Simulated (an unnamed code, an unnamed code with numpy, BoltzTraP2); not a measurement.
# Carriers in Ca2Ge, part 2 of 3

How do electrons and holes move in Ca2Ge? Find the band edges, their curvature and the transport coefficients against doping.

unnamed code; DFT LDA, scalar-relativistic, plane waves, PAW.

So far, gap on the ground-state mesh (eV): step 2 (a first look on a coarse mesh) 0.539; step 3 (relaxing cell and atoms, k-mesh 8×8×8, smearing width 0.02 eV) 0.450. The relaxed cell has a = 7.013 Å (conventional setting).

### 5. Band mesh and path

Transport needs the bands over the whole zone. They are solved at fixed density on 14×14×14 points, with empty bands.

Contents of input.yaml:

```yaml
crystal:
  lattice:
    - [0.0, 3.5063145891, 3.5063145891]
    - [3.5063145891, 0.0, 3.5063145891]
    - [3.5063145891, 3.5063145891, 0.0]
  atoms:
    - { symbol: Ca, position: [0.75, 0.75, 0.75] }
    - { symbol: Ca, position: [0.25, 0.25, 0.25] }
    - { symbol: Ge, position: [0.0, 0.0, 0.0] }
kpoints:
  mp_grid: { grid: [8, 8, 8] }
  band_path:
    path:
      - [[0.0, 0.0, 0.0], [0.5, 0.0, 0.5], [0.625, 0.25, 0.625]]
      - [[0.375, 0.375, 0.75], [0.0, 0.0, 0.0], [0.5, 0.5, 0.5], [0.5, 0.25, 0.75], [0.5, 0.0, 0.5]]
    npoints: 8
hamiltonian:
  xc: lda
scf:
  occupations: { method: gaussian, width: 0.01 }
  n_extra_bands: 9
output:
  eigenvalues: true
  boltztrap: { nscf_kmesh: [14, 14, 14] }
checkpoint:
  read: start.run
  write: ck
  compress: false
  write_wavefunctions: false
  write_every: 100000
```

On the command line:

```
$ dft run input.yaml --threads 2 --pin off --max-ram 5120MiB --backend cpu --events-out ev --progress --plain --runs-dir out
```

Numbers of over 12 decimals in the logs are rounded to 6 here.

The log of the run:

```text
[...]
Crystal: 3 atoms, lattice volume = 86.215 Å³
Basis set: ecut = 420 eV, 1687 PW (Γ)
Bands: 26, of which v1, the nominal top of the filled ones, is band 17 counted from 1 (16 counted from 0)
Symmetry: 48 space group operations
[...]
k-points: 29 of 512
[...]
SCF iter   2: F=-7762.906384 eV  HF=-7762.906384 eV  |F-HF|=9.09e-13  |Δ(HF+E_count)|=   1.09e-8  Δρ=6.01e-8  dr2=1.77e-12  ethr=1.00e-12  ⟨swp⟩=4.8  Hψ=2262  notcnv=0
SCF 1 converged in 2 iterations: F = -7762.906384 eV  dr2 = 1.77e-12
[...]
NSCF: frozen V_eff on 50 k-points
[...]
SCF converged after 2 iterations
Free energy (F): -7762.906384 eV
[...]
Internal energy: -7762.906384 eV  (E = F + TS)
E sigma→0 (E₀):  -7762.906384 eV
Fermi energy:    6.440979 eV
[...]
--- Band table (eV; the first three rows and the last of 29) ---
  k-point 0: bands = [... 13 lower, -1.2823, 5.6834, 5.6834, 5.6834, 7.6211, 7.9865, 7.9865, 11.4179, ... 5 higher]
  k-point 1: bands = [... 13 lower, -1.1993, 5.2867, 5.7382, 5.7382, 8.0375, 8.0375, 8.2404, 10.7958, ... 5 higher]
  k-point 2: bands = [... 13 lower, -0.9879, 4.7075, 5.8749, 5.8749, 8.2009, 8.2009, 9.1813, 10.1198, ... 5 higher]
  k-point 28: bands = [... 13 lower, -0.4671, 4.9134, 4.9134, 5.8856, 7.2551, 8.7890, 8.7890, 9.6836, ... 5 higher]
```

Elapsed: 4.7 s, on 2 threads of Arm Neoverse V2, shared host; peak memory 0.35 GiB.

Electronic bands along the path, in eV, zero at the Fermi level of the run; v1 is the highest filled band, c1 the lowest empty one:

| point | v3 | v2 | v1 | c1 | c2 | c3 | c4 |
| --- | --- | --- | --- | --- | --- | --- | --- |
| Γ | -0.76 | -0.76 | -0.76 | 1.18 | 1.55 | 1.55 | 4.98 |
| halfway | -1.89 | -0.49 | -0.49 | 1.23 | 1.86 | 2.76 | 3.56 |
| X | -2.33 | -0.23 | -0.23 | 0.23 | 1.48 | 2.24 | 3.72 |
| halfway | -2.22 | -0.60 | -0.23 | 0.39 | 1.72 | 2.29 | 3.54 |
| U | -1.92 | -1.19 | -0.25 | 0.67 | 2.15 | 2.45 | 3.12 |
| jump to K | -1.92 | -1.19 | -0.25 | 0.67 | 2.15 | 2.45 | 3.12 |
| halfway | -1.83 | -0.72 | -0.50 | 1.66 | 1.86 | 3.10 | 3.52 |
| Γ | -0.76 | -0.76 | -0.76 | 1.18 | 1.55 | 1.55 | 4.98 |
| halfway | -1.73 | -0.57 | -0.57 | 1.76 | 1.76 | 2.74 | 3.68 |
| L | -2.27 | -0.36 | -0.36 | 2.21 | 2.21 | 2.52 | 2.73 |
| halfway | -1.98 | -1.03 | -0.34 | 1.22 | 2.37 | 2.70 | 2.86 |
| W | -1.53 | -1.53 | -0.56 | 0.81 | 2.35 | 2.35 | 3.24 |
| halfway | -2.12 | -0.73 | -0.43 | 0.55 | 1.89 | 2.33 | 3.49 |
| X | -2.33 | -0.23 | -0.23 | 0.23 | 1.48 | 2.24 | 3.72 |

On this path the gap is direct, 0.45 eV, with the valence top at X and the conduction bottom at X.

### 6. Curvature at the band edges

Central differences along 13 directions give the curvature at each extremum. Two step lengths are used, which the caption names.

input.yaml, the sections that differ from step 5:

```yaml
kpoints:
  mp_grid: { grid: [8, 8, 8] }
output:
  eigenvalues: true
  eigenstates:
    kpoints:
      - [0.0, -0.5, -0.5]
      - [0.0, -0.495535622, -0.495535622]
      - [0.004464378, -0.5, -0.495535622]
      - [0.004464378, -0.495535622, -0.5]
      - [0.003156792, -0.496843208, -0.493686416]
      - [-0.003156792, -0.496843208, -0.5]
      - [0.003156792, -0.493686416, -0.496843208]
      - [-0.003156792, -0.5, -0.496843208]
      [... 151 more points cut here ...]
# crystal, hamiltonian, scf, checkpoint: as in step 5
```

The log of the run:

```text
[...]
Crystal: 3 atoms, lattice volume = 86.215 Å³
Basis set: ecut = 420 eV, 1687 PW (Γ)
Bands: 26, of which v1, the nominal top of the filled ones, is band 17 counted from 1 (16 counted from 0)
Symmetry: 48 space group operations
[...]
k-points: 29 of 512
[...]
SCF iter   2: F=-7762.906384 eV  HF=-7762.906384 eV  |F-HF|=9.09e-13  |Δ(HF+E_count)|=   1.09e-8  Δρ=6.01e-8  dr2=1.77e-12  ethr=1.00e-12  ⟨swp⟩=4.8  Hψ=2262  notcnv=0
SCF 1 converged in 2 iterations: F = -7762.906384 eV  dr2 = 1.77e-12
[...]
SCF converged after 2 iterations
Free energy (F): -7762.906384 eV
[...]
Internal energy: -7762.906384 eV  (E = F + TS)
E sigma→0 (E₀):  -7762.906384 eV
Fermi energy:    6.440979 eV
[...]
--- Band table (eV; the first three rows and the last of 29) ---
  k-point 0: bands = [... 13 lower, -1.2823, 5.6834, 5.6834, 5.6834, 7.6211, 7.9865, 7.9865, 11.4179, ... 5 higher]
  k-point 1: bands = [... 13 lower, -1.1993, 5.2867, 5.7382, 5.7382, 8.0375, 8.0375, 8.2404, 10.7958, ... 5 higher]
  k-point 2: bands = [... 13 lower, -0.9879, 4.7075, 5.8749, 5.8749, 8.2009, 8.2009, 9.1813, 10.1198, ... 5 higher]
  k-point 28: bands = [... 13 lower, -0.4671, 4.9134, 4.9134, 5.8856, 7.2551, 8.7890, 8.7890, 9.6836, ... 5 higher]
```

Elapsed: 5.6 s, on 2 threads; peak memory 0.41 GiB; 11 s of CPU time.

This step gave:

```yaml
gap: 0.4502 eV
least_direct_gap_at_the_extrema: 0.4502 eV
```

Principal masses from central differences at 0.008 and 0.03 1/Å; none where several bands meet, where no mass tensor could be fitted or where the gap at the point is too small for a parabola. Band extrema:

```
      band  point  k1    k2    k3  valleys in the zone  degeneracy  E - E_VBM (eV)  direct gap there (eV)  m1 (m_e)  m2 (m_e)  m3 (m_e)  DOS mass of one valley (m_e)  conductivity mass (m_e)  non-parabolicity (1/eV)
conduction      X   0  -0.5  -0.5                    3           1          0.4502                 0.4502     0.341     0.341     0.497                         0.387                    0.381                        -
conduction      Γ   0     0     0                    1           1           1.405                  1.938     0.184     0.184     0.184                         0.184                    0.184                        -
   valence      X   0  -0.5  -0.5                    3           2               0                 0.4502         -         -         -                             -                        -                        -
```

Cartesian directions of the cell. Directional masses, by row:

```csv
band,point,branch from the edge,offset from the edge (eV),m along 100 (m_e),m along 010 (m_e),m along 001 (m_e),m along 110 (m_e),m along 101 (m_e),m along 011 (m_e),m along 111 (m_e)
conduction,X,1,0,0.497,0.341,0.341,0.404,0.404,0.342,0.381
conduction,Γ,1,0,0.184,0.184,0.184,0.184,0.184,0.184,0.184
valence,X,1,0,2.37,0.45,0.45,0.771,0.771,21.1,5.81
valence,X,2,0,2.37,0.281,0.281,0.502,0.502,0.175,0.252
```

The band alignment (eV, zero at the valence-band maximum):

```
              energy (eV)
conduction X         0.45
conduction Γ         1.41
   valence X         0.00
   valence X         0.00
```

The refined gap is 0.450 eV, within a few meV of the value on the ground-state mesh.

### 7. Boltzmann transport at constant relaxation time

The bands are interpolated by star functions and summed on a fine mesh. With rigid bands and one relaxation time τ, the Seebeck coefficient is free of τ and the conductivities scale with it.

This step: DFT LDA, scalar-relativistic, plane waves, PAW (unnamed code with numpy post-processing).

This step gave:

* hole density-of-states mass at 300 K: 8.45 m_e, all valleys
* electron density-of-states mass at 300 K: 0.919 m_e, all valleys; rough where light
* gap used: 0.4502 eV

Rigid bands, constant relaxation time; rows that the mesh does not resolve are left out; x, y and z agree. Transport, by row, the first 40 of 48 rows:

| T (K) | doping (cm^-3, + holes) | mu - E_VBM (eV) | S x (uV/K) | sigma/tau x (1/(Ω m s)) | kappa_e/tau x (W/(m K s)) | S² sigma/tau x (W/(m K² s)) | R_H, B along z (cm³/C) | Lorenz number (1e-8 V²/K²) | conductivity mass (m_e) | minority/majority carriers | mean S with tau ~ 1/DOS (uV/K) |
| --- | --- | --- | --- | --- | --- | --- | --- | --- | --- | --- | --- |
| 300 | -1.00e21 | 0.7409 | -38.3 | 3.72e19 | 2.66e14 | 5.47e10 | -0.00614 | 2.38 | 0.758 | 2.20e-13 | -12.1 |
| 300 | -3.00e20 | 0.5994 | -69.9 | 1.38e19 | 9.44e13 | 6.75e10 | -0.0205 | 2.28 | 0.613 | 1.70e-10 | -30.1 |
| 300 | -1.00e20 | 0.5223 | -120.2 | 5.24e18 | 3.31e13 | 7.57e10 | -0.0621 | 2.11 | 0.537 | 1.00e-8 | -70.9 |
| 300 | -3.00e19 | 0.4691 | -200 | 1.69e18 | 9.92e12 | 6.76e10 | -0.208 | 1.96 | 0.5 | 2.70e-7 | -144.9 |
| 300 | -1.00e19 | 0.4335 | -286.3 | 5.78e17 | 3.28e12 | 4.74e10 | -0.626 | 1.89 | 0.488 | 3.20e-6 | -228.7 |
| 300 | -3.00e18 | 0.3997 | -386.8 | 1.75e17 | 9.83e11 | 2.62e10 | -2.09 | 1.87 | 0.483 | 4.00e-5 | -328.3 |
| 300 | -1.00e18 | 0.3706 | -480.3 | 5.86e16 | 3.36e11 | 1.35e10 | -6.26 | 1.91 | 0.481 | 3.70e-4 | -421.7 |
| 300 | -1.00e17 | 0.3116 | -648.4 | 6.16e15 | 1.29e11 | 2.59e9 | -58.6 | 6.96 | - | 0.035 | -615.6 |
| 300 | 1.00e17 | 0.2247 | 796.4 | 2.74e15 | 2.24e11 | 1.74e9 | 13.2 | 27.2 | - | 0.035 | -346.2 |
| 300 | 1.00e18 | 0.166 | 745.8 | 2.45e16 | 1.26e11 | 1.36e10 | 2.84 | 1.72 | 1.15 | 3.70e-4 | 646.2 |
| 300 | 3.00e18 | 0.1376 | 652.7 | 7.34e16 | 3.15e11 | 3.13e10 | 0.952 | 1.43 | 1.15 | 4.10e-5 | 588 |
| 300 | 1.00e19 | 0.1064 | 549.2 | 2.44e17 | 1.02e12 | 7.37e10 | 0.286 | 1.4 | 1.15 | 3.70e-6 | 488.6 |
| 300 | 3.00e19 | 0.0778 | 454.8 | 7.30e17 | 3.06e12 | 1.51e11 | 0.0954 | 1.4 | 1.16 | 4.10e-7 | 394.6 |
| 300 | 1.00e20 | 0.0458 | 352.1 | 2.41e18 | 1.02e13 | 2.99e11 | 0.0287 | 1.41 | 1.17 | 3.60e-8 | 291.8 |
| 300 | 3.00e20 | 0.015 | 260.2 | 7.01e18 | 3.01e13 | 4.75e11 | 0.00971 | 1.43 | 1.21 | 3.60e-9 | 199.6 |
| 300 | 1.00e21 | -0.0236 | 166 | 2.10e19 | 9.48e13 | 5.79e11 | 0.00309 | 1.5 | 1.34 | 2.40e-10 | 104.7 |
| 600 | -1.00e21 | 0.7281 | -75.3 | 3.60e19 | 4.83e14 | 2.04e11 | -0.00622 | 2.24 | 0.783 | 1.70e-6 | -26.4 |
| 600 | -3.00e20 | 0.5784 | -130.9 | 1.30e19 | 1.63e14 | 2.22e11 | -0.0208 | 2.1 | 0.653 | 1.00e-4 | -70.7 |
| 600 | -1.00e20 | 0.4875 | -201.6 | 4.73e18 | 5.84e13 | 1.92e11 | -0.0627 | 2.06 | 0.596 | 0.0018 | -136.8 |
| 600 | -3.00e19 | 0.4127 | -285.4 | 1.52e18 | 2.62e13 | 1.24e11 | -0.202 | 2.86 | 0.568 | 0.025 | -225.9 |
| 600 | -1.00e19 | 0.3604 | -316.4 | 6.33e17 | 2.97e13 | 6.33e10 | -0.469 | 7.81 | - | 0.17 | -300.9 |
| 600 | -3.00e18 | 0.3294 | -260.6 | 3.95e17 | 4.12e13 | 2.68e10 | -0.665 | 17.4 | - | 0.56 | -344.9 |
| 600 | -1.00e18 | 0.3193 | -216.4 | 3.48e17 | 4.57e13 | 1.63e10 | -0.697 | 21.9 | - | 0.82 | -357.9 |
| 600 | -1.00e17 | 0.3147 | -190.9 | 3.31e17 | 4.78e13 | 1.21e10 | -0.7 | 24.1 | - | 0.98 | -363.5 |
| 600 | 1.00e17 | 0.3137 | -184.8 | 3.28e17 | 4.82e13 | 1.12e10 | -0.7 | 24.5 | - | 0.98 | -364.7 |
| 600 | 1.00e18 | 0.3091 | -155.3 | 3.13e17 | 5.01e13 | 7.56e9 | -0.692 | 26.6 | - | 0.82 | -369.8 |
| 600 | 3.00e18 | 0.299 | -80.3 | 2.91e17 | 5.36e13 | 1.88e9 | -0.641 | 30.7 | - | 0.56 | -379.4 |
| 600 | 1.00e19 | 0.2691 | 187.2 | 2.86e17 | 5.44e13 | 1.00e10 | -0.281 | 31.7 | - | 0.18 | -385.8 |
| 600 | 3.00e19 | 0.2208 | 438.2 | 4.93e17 | 3.37e13 | 9.46e10 | 0.0632 | 11.4 | 1.76 | 0.028 | -225 |
| 600 | 1.00e20 | 0.1595 | 425.3 | 1.47e18 | 2.01e13 | 2.65e11 | 0.0415 | 2.28 | 1.93 | 0.0026 | 203.1 |
| 600 | 3.00e20 | 0.1015 | 340.7 | 4.28e18 | 3.28e13 | 4.97e11 | 0.0149 | 1.28 | 1.97 | 2.80e-4 | 272.8 |
| 600 | 1.00e21 | 0.0349 | 240.7 | 1.35e19 | 9.71e13 | 7.81e11 | 0.0047 | 1.2 | 2.09 | 2.30e-5 | 197.9 |
| 900 | -1.00e21 | 0.7061 | -108.6 | 3.42e19 | 6.44e14 | 4.02e11 | -0.00632 | 2.1 | 0.826 | 4.70e-4 | -45.6 |
| 900 | -3.00e20 | 0.5443 | -175.4 | 1.21e19 | 2.48e14 | 3.73e11 | -0.0208 | 2.27 | 0.707 | 0.012 | -107.8 |
| 900 | -1.00e20 | 0.4442 | -222.9 | 4.95e18 | 1.90e14 | 2.46e11 | -0.0524 | 4.27 | - | 0.12 | -175.4 |
| 900 | -3.00e19 | 0.386 | -204 | 2.87e18 | 2.46e14 | 1.19e11 | -0.083 | 9.54 | - | 0.49 | -222.8 |
| 900 | -1.00e19 | 0.3669 | -174.3 | 2.45e18 | 2.77e14 | 7.45e10 | -0.0898 | 12.5 | - | 0.79 | -238 |
| 900 | -3.00e18 | 0.3602 | -159.8 | 2.33e18 | 2.88e14 | 5.96e10 | -0.091 | 13.7 | - | 0.93 | -243.2 |
| 900 | -1.00e18 | 0.3583 | -155.3 | 2.30e18 | 2.91e14 | 5.55e10 | -0.0911 | 14 | - | 0.98 | -244.6 |
| 900 | -1.00e17 | 0.3574 | -153.2 | 2.29e18 | 2.92e14 | 5.37e10 | -0.0912 | 14.2 | - | 1 | -245.2 |

Mean of the diagonal. The Seebeck coefficient by p-type doping:

```csv
p-type doping (cm^-3),300 K (μV/K),600 K (μV/K),900 K (μV/K)
1.0e17,796,-185,-153
1.0e18,746,-155,-151
3.0e18,653,-80.3,-146
1.0e19,549,187,-127
3.0e19,455,438,-65.6
1.0e20,352,425,152
3.0e20,260,341,316
1.0e21,166,241,275
```

The density of states has structure finer than the step of the table below, so its rows give means over 0.1 eV, whole bins alone (the curve runs from -1.5 to 1.94 eV). Peaks (eV: height): -0.40: 6.18, -0.12: 13.2, 1.84: 3.15.

Table of density of states by energy, zero at the valence-band maximum; means over each step:

```
energy (eV)  density of states (states/eV/cell)
       -1.4                               0.865
       -1.3                               0.444
       -1.2                                1.03
       -1.1                                1.09
       -1.0                                1.24
       -0.9                                1.41
       -0.8                                1.58
       -0.7                                1.72
       -0.6                                1.90
       -0.5                                3.18
       -0.4                                5.61
       -0.3                                4.60
       -0.2                                7.72
       -0.1                                8.56
        0.0                               0.996
        0.1                                   0
        0.2                                   0
        0.3                                   0
        0.4                             0.00215
        0.5                               0.117
        0.6                               0.293
        0.7                               0.480
        0.8                               0.701
        0.9                               0.963
        1.0                                1.44
        1.1                                1.72
        1.2                                1.52
        1.3                                1.42
        1.4                                1.38
        1.5                                1.34
        1.6                                1.42
        1.7                                1.66
        1.8                                2.73
```

The hot, lightly doped rows show conduction by both carriers. Its onset is set by the gap, which a semilocal level does not get right.

Settings: bands on 14×14×14 points, 692 star functions (5 a point), sums on 90×90×90; no shift of the gap.

The thermal density-of-states mass of electrons, 0.92 mₑ, differs from 0.80 mₑ from the curvature and the valley count: higher valleys or non-parabolic bands add states within kT.

### 8. The same bands in BoltzTraP2

BoltzTraP2 reads the same dense bands, as an independent check.

This step: DFT LDA, scalar-relativistic, plane waves, PAW; rigid bands, constant relaxation time (BoltzTraP2 26.3.1).

On the command line:

```
$ btp2 -vv -n 2 interpolate -m 5 -e -0.2 -E 0.2 boltztrap.boltztrap
$ btp2 -vv -n 2 integrate interpolation.bt2 200:900:200
```

The log of the run:

```text
[... loader messages cut ...]
INFO    │ successfully loaded a VASP calculation
INFO    │ Fermi energy: 0.236702
INFO    │ Number of independent second-order linear response tensors: 1
INFO    │ Nvalence (before BANDANA) = 34.0
INFO    │ BANDANA output
INFO    │ 14 0.151085 0.208861 True
INFO    │ 15 0.181183 0.228426 True
INFO    │ 16 0.208861 0.228426 True
INFO    │ 17 0.244971 0.317805 True
INFO    │ 18 0.290897 0.327621 True
INFO    │ 19 0.293498 0.354695 True
INFO    │ 20 0.337204 0.419598 True
INFO    │ 21 0.351194 0.419598 True
INFO    │ 22 0.361081 0.419598 True
INFO    │ 23 0.367816 0.445334 True
INFO    │ 24 0.367816 0.445334 True
INFO    │ 25 0.395653 0.452927 True
INFO    │ Nvalence (after BANDANA chops off low and high lying bands) = 6.0
INFO    │ there are 104 irreducible k points in the input
INFO    │ 520 irreducible k points have been requested
INFO    │ 48 unique rotations
INFO    │ 24960 total k points in the sphere
INFO    │ 653 irreducible k points have been generated
INFO    │ the interpolation took 0.0832 s
INFO    │ about to save the results to <dir>
INFO    │ saving the results took 0.0454 s
INFO    │ successfully loaded a BT2 calculation
INFO    │ Fermi energy: 0.236702
INFO    │ sucessfully loaded interpolation.bt2
INFO    │ rebuilding the bands took 0.321 s
INFO    │ computing the DOS took 0.29 s
INFO    │ smoothing the DOS took 0.00074 s
INFO    │ Temperatures: [200. 400. 600. 800.]
INFO    │ Fermi level from DFT: 0.236702
INFO    │ Refined Fermi level: 0.236878
INFO    │ Intrinsic chemical potential for each T: [0.23687765 0.23687765 0.23997927 0.24105061]
INFO    │ Chemical potentials: [0.17437949 0.17469593 0.17501238 0.17532883 0.17564527 0.17596172
INFO    │  ...
INFO    │ computing the FD moments took 0.301 s
INFO    │ trace output file: interpolation.trace
INFO    │ conductivity/seebeck output file: interpolation.condtens
INFO    │ Hall coefficient output file: interpolation.halltens
INFO    │ JSON output file: interpolation.btj
```

The job ended after 4 s (2 threads; peak memory 0.41 GiB; 4.4 s of CPU time).

(Part 2 of 3 ends here.)

[Launcher and loader lines and one remark on files are left out of these logs.]

[Logs are printed without paths, hosts, clocks, repeated set-up lines and the standing remarks that a program may print on its own settings, such as how far it seeks lower states.]

[Hosts, paths, dates, database ids (printed as entryN), source tags and the programs' standing remarks are cut or masked in the printed files.]
